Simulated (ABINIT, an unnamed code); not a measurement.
# Excitons of Ba2H6Os (Fm-3m): kernels and approximations, part 2 of 2

Wanted: excitons and ε₂ of Ba2H6Os (Fm-3m), with cost.

ABINIT 10.8.3 and the unnamed code; LDA and many-body steps on it, plane waves. Known limits of the many-body steps: not at the basis limit; no spin polarisation; d states lean on the start; no spin-orbit coupling; coarse k mesh; bindings not settled in the k mesh.

So far. Step 12 (Empty states on the mesh, 4×4×4 mesh, 42 bands): On this mesh the gap is 1.786 eV.

## Step 13: Denser, shifted k mesh (4×4×4)

This step: Bethe-Salpeter equation on LDA with a scissors shift, plane waves, norm-conserving pseudopotentials.

run.abi

```
acell 3*1.0 Angstrom
rprim 
  -0.000000000000 4.046207840000 4.046207840000
  4.046207840000 -0.000000000000 4.046207840000
  4.046207840000 4.046207840000 -0.000000000000
ntypat 3
znucl 56 1 76
natom 9
typat 1 1 2 2 2 2 2 2 3
xred 
  0.750000000000 0.750000000000 0.750000000000
  0.250000000000 0.250000000000 0.250000000000
  0.785917090000 0.785917090000 0.214082910000
  0.214082910000 0.785917090000 0.214082910000
  0.785917090000 0.214082910000 0.214082910000
  0.214082910000 0.214082910000 0.785917090000
  0.785917090000 0.214082910000 0.785917090000
  0.214082910000 0.785917090000 0.785917090000
  0.000000000000 0.000000000000 0.000000000000
pp_dirpath "pseudos"
pseudos "Ba.upf, H.upf, Os.upf"
ecut 33
ngkpt 4 4 4
nshiftk 1
shiftk 0.11 0.21 0.31
kptopt 3
chksymbreak 0
istwfk *1
occopt 1
irdwfk 1
optdriver 99
bs_calctype 1
mbpt_sciss 0.801 eV
bs_loband 14
nband 32
bs_exchange_term 1
bs_coulomb_term 21
bs_coupling 0
bs_algorithm 2
bs_freq_mesh 0 9 0.05 eV
zcut 0.15 eV
ecuteps 3
ecutwfn 16.5
inclvkb 2
mdf_epsinf 4.58
irdden 1
bs_haydock_niter 300
bs_haydock_tol -0.02 0
indata_prefix "in"
outdata_prefix "out"
tmpdata_prefix "tmp"
```

On the command line:

```bash
$ OMP_NUM_THREADS=1 mpirun -n 4 abinit run.abi > log
```

This step gave:

| Item | Value |
| --- | --- |
| direct gap of the transition levels | 2.862 eV |
| transitions in the window | 5632 |
| Coulomb term of one mesh cell | 0.4378 eV |

Mean over the three Cartesian directions of q; broadening 0.15 eV; transition window only. Limits: finite bands, cutoff and mesh; no spin polarisation; d states lean on the start; no spin-orbit coupling; exciton not shown settled in the k mesh. Table of ε₂ by photon energy; read off at these points:

```tsv
photon energy (eV)	BSE	no electron-hole interaction	Kohn-Sham, no shift
0.000	0	0	0
0.250	0.0091	0.0061	0.0103
0.500	0.0186	0.0123	0.0212
0.750	0.029	0.019	0.0332
1.000	0.0408	0.0263	0.0475
1.250	0.0551	0.0346	0.0657
1.500	0.0733	0.0445	0.0911
1.750	0.0985	0.0566	0.133
2.000	0.138	0.0724	0.228
2.250	0.218	0.0947	0.500
2.500	0.465	0.131	1.03
2.750	1.21	0.207	1.16
3.000	1.12	0.437	1.19
3.250	1.00	0.923	1.52
3.500	1.30	1.16	1.92
3.750	2.44	1.17	2.33
4.000	2.77	1.43	3.75
4.250	4.70	1.92	4.42
4.500	5.79	2.14	4.81
4.750	5.53	3.51	5.89
5.000	5.68	4.33	4.88
5.250	4.94	4.73	5.06
5.500	4.87	5.74	4.76
5.550	4.89	5.89	4.73
5.750	5.37	5.09	4.41
6.000	5.64	4.93	4.04
6.250	5.41	4.88	4.71
6.450	6.40	4.71	4.91
6.500	6.39	4.60	5.04
6.750	6.17	3.96	6.43
7.000	5.99	4.57	7.44
7.250	5.97	4.91	5.99
7.500	4.41	6.09	5.12
7.750	3.70	7.41	3.95
7.800	3.56	7.44	3.68
8.000	2.76	6.29	3.03
8.250	1.94	5.29	2.97
8.500	1.72	4.21	2.84
8.750	2.00	3.16	2.09
9.000	1.54	2.84	1.74
```

## Step 14: Screening cutoff above the file's

Edit run.abi of step 13 so:

```diff
@@ -22,6 +22,6 @@
 ecut 33
-ngkpt 4 4 4
+ngkpt 2 2 2
 nshiftk 1
-shiftk 0.11 0.21 0.31
-kptopt 3
+shiftk 0 0 0
+kptopt 1
 chksymbreak 0
@@ -33,17 +33,14 @@
 mbpt_sciss 0.801 eV
-bs_loband 14
-nband 32
+bs_loband 17
+nband 26
 bs_exchange_term 1
-bs_coulomb_term 21
+bs_coulomb_term 11
 bs_coupling 0
-bs_algorithm 2
-bs_freq_mesh 0 9 0.05 eV
+bs_algorithm 1
+bs_freq_mesh 0 6 0.05 eV
 zcut 0.15 eV
-ecuteps 3
+ecuteps 10.8
 ecutwfn 16.5
 inclvkb 2
-mdf_epsinf 4.58
-irdden 1
-bs_haydock_niter 300
-bs_haydock_tol -0.02 0
+irdscr 1
 indata_prefix "in"
```

The run ended normally, though the input holds a fault or crude settings.

The fault put into this input: screening cutoff above the file's.

## Step 15: The runs together

```tsv
run	mesh	transitions	broadening (eV)	direct gap (eV)	lowest state (eV)	binding (eV)	mesh cell's term (eV)	tallest peak (eV)	height
excitons	2×2×2	640	0.15	2.859	1.901	0.958	0.887	6.60	11.6
triplet (no exchange term)	2×2×2	384	0.15	2.859	1.875	0.984	0.887	-	-
beyond Tamm-Dancoff	2×2×2	384	0.15	2.859	1.900	0.959	0.887	6.65	8.63
model screening	2×2×2	640	0.15	2.859	-	-	0.876	6.65	11.6
denser, shifted k mesh (4×4×4)	4×4×4	5632	0.15	2.862	-	-	0.438	6.45	6.40
denser, shifted k mesh (4×4×4)	4×4×4	5632	0.15	2.862	-	-	0.438	6.45	6.40
```

## Step 16: Outcome

| Item | Value |
| --- | --- |
| excitons | lowest state 1.901 eV (not settled in the k mesh) |
| triplet (no exchange term) | lowest state 1.875 eV (not settled in the k mesh) |
| beyond Tamm-Dancoff | lowest state 1.900 eV (not settled in the k mesh) |
| model screening | tallest peak 6.7 eV |
| denser, shifted k mesh (4×4×4) | tallest peak 6.5 eV |
| denser, shifted k mesh (4×4×4) | tallest peak 6.5 eV |

What this shows: On the 2×2×2 mesh the lowest exciton lies at 1.901 eV, 0.958 eV below the direct gap; one cell of the mesh carries a screened Coulomb term of 0.89 eV, so this binding is not shown settled. That state is dark or weak; the first strong one lies at 2.517 eV. Bindings below are those of the lowest state. Triplet (no exchange term), against «excitons (2×2×2)»: the lowest state moves by −0.026 eV (keys changed: bs_loband, nband, bs_exchange_term and bs_freq_mesh). Triplets are dark. Beyond Tamm-Dancoff, against «excitons (2×2×2)»: the lowest state stays within 0.01 eV (keys changed: bs_loband, nband, bs_coupling and bs_freq_mesh). Model screening, against «excitons (2×2×2)»: the tallest peak goes from 6.60 eV to 6.65 eV (keys changed: bs_coulomb_term, bs_algorithm, irdscr, mdf_epsinf, irdden, bs_haydock_niter and bs_haydock_tol). Denser, shifted k mesh (4×4×4), against «model screening (2×2×2)»: the tallest peak goes from 6.65 eV to 6.45 eV (keys changed: ngkpt, shiftk, kptopt, nband, ecuteps and the band window). Denser, shifted k mesh (4×4×4), against «denser, shifted k mesh (4×4×4)»: the tallest peak stays. For «beyond Tamm-Dancoff» the program prints the energy to 0.01 eV alone, so further digits and smaller shifts mean nothing. A rigid shift treats all transitions alike. In the G0W0 table the openings from the upper filled bands to the empty bands at the same k run from +0.76 to +1.04 eV (median +1.04), where the shift is +0.80 eV, so peaks stand off by such differences. Lines within a few meV of each other can be one level split by numerical noise, or distinct levels. Screening is static and electronic alone, and only transitions inside the band window count. The 2×2×2 mesh is coarse for this cell, which bears on the long-range parts of exchange and screening. The runs have no spin polarisation. For a closed low-spin shell that is the natural state; where a d or f shell is open it is a constraint, and the gap is then not the crystal's own. With d states at the gap, one-shot GW leans hard on its start. The many-body steps are scalar-relativistic: spin-orbit coupling is not in them.

[Paths, hosts, dates, memory and timing lines, banners, echoed tables and standing remarks are left out of the program output.]

[Logs are printed without paths, hosts, clocks, repeated set-up lines and the standing remarks that a program may print on its own settings, such as how far it seeks lower states.]

[Runs of the session that timed out or met a known fault of the program may be left out.]

[Hosts, paths, dates, database ids (printed as entryN), source tags and the programs' standing remarks are cut or masked in the printed files.]

[G0W0 gaps are taken among the corrected bands and points alone; a level outside them can change the order at an edge.]

[Where the unnamed code stands beside ABINIT at settings called matched, ABINIT's density can come from a denser mesh and the files from another edition; pairs whose starting gaps differed by over 0.03 eV were left out, so agreement reads better than it is.]
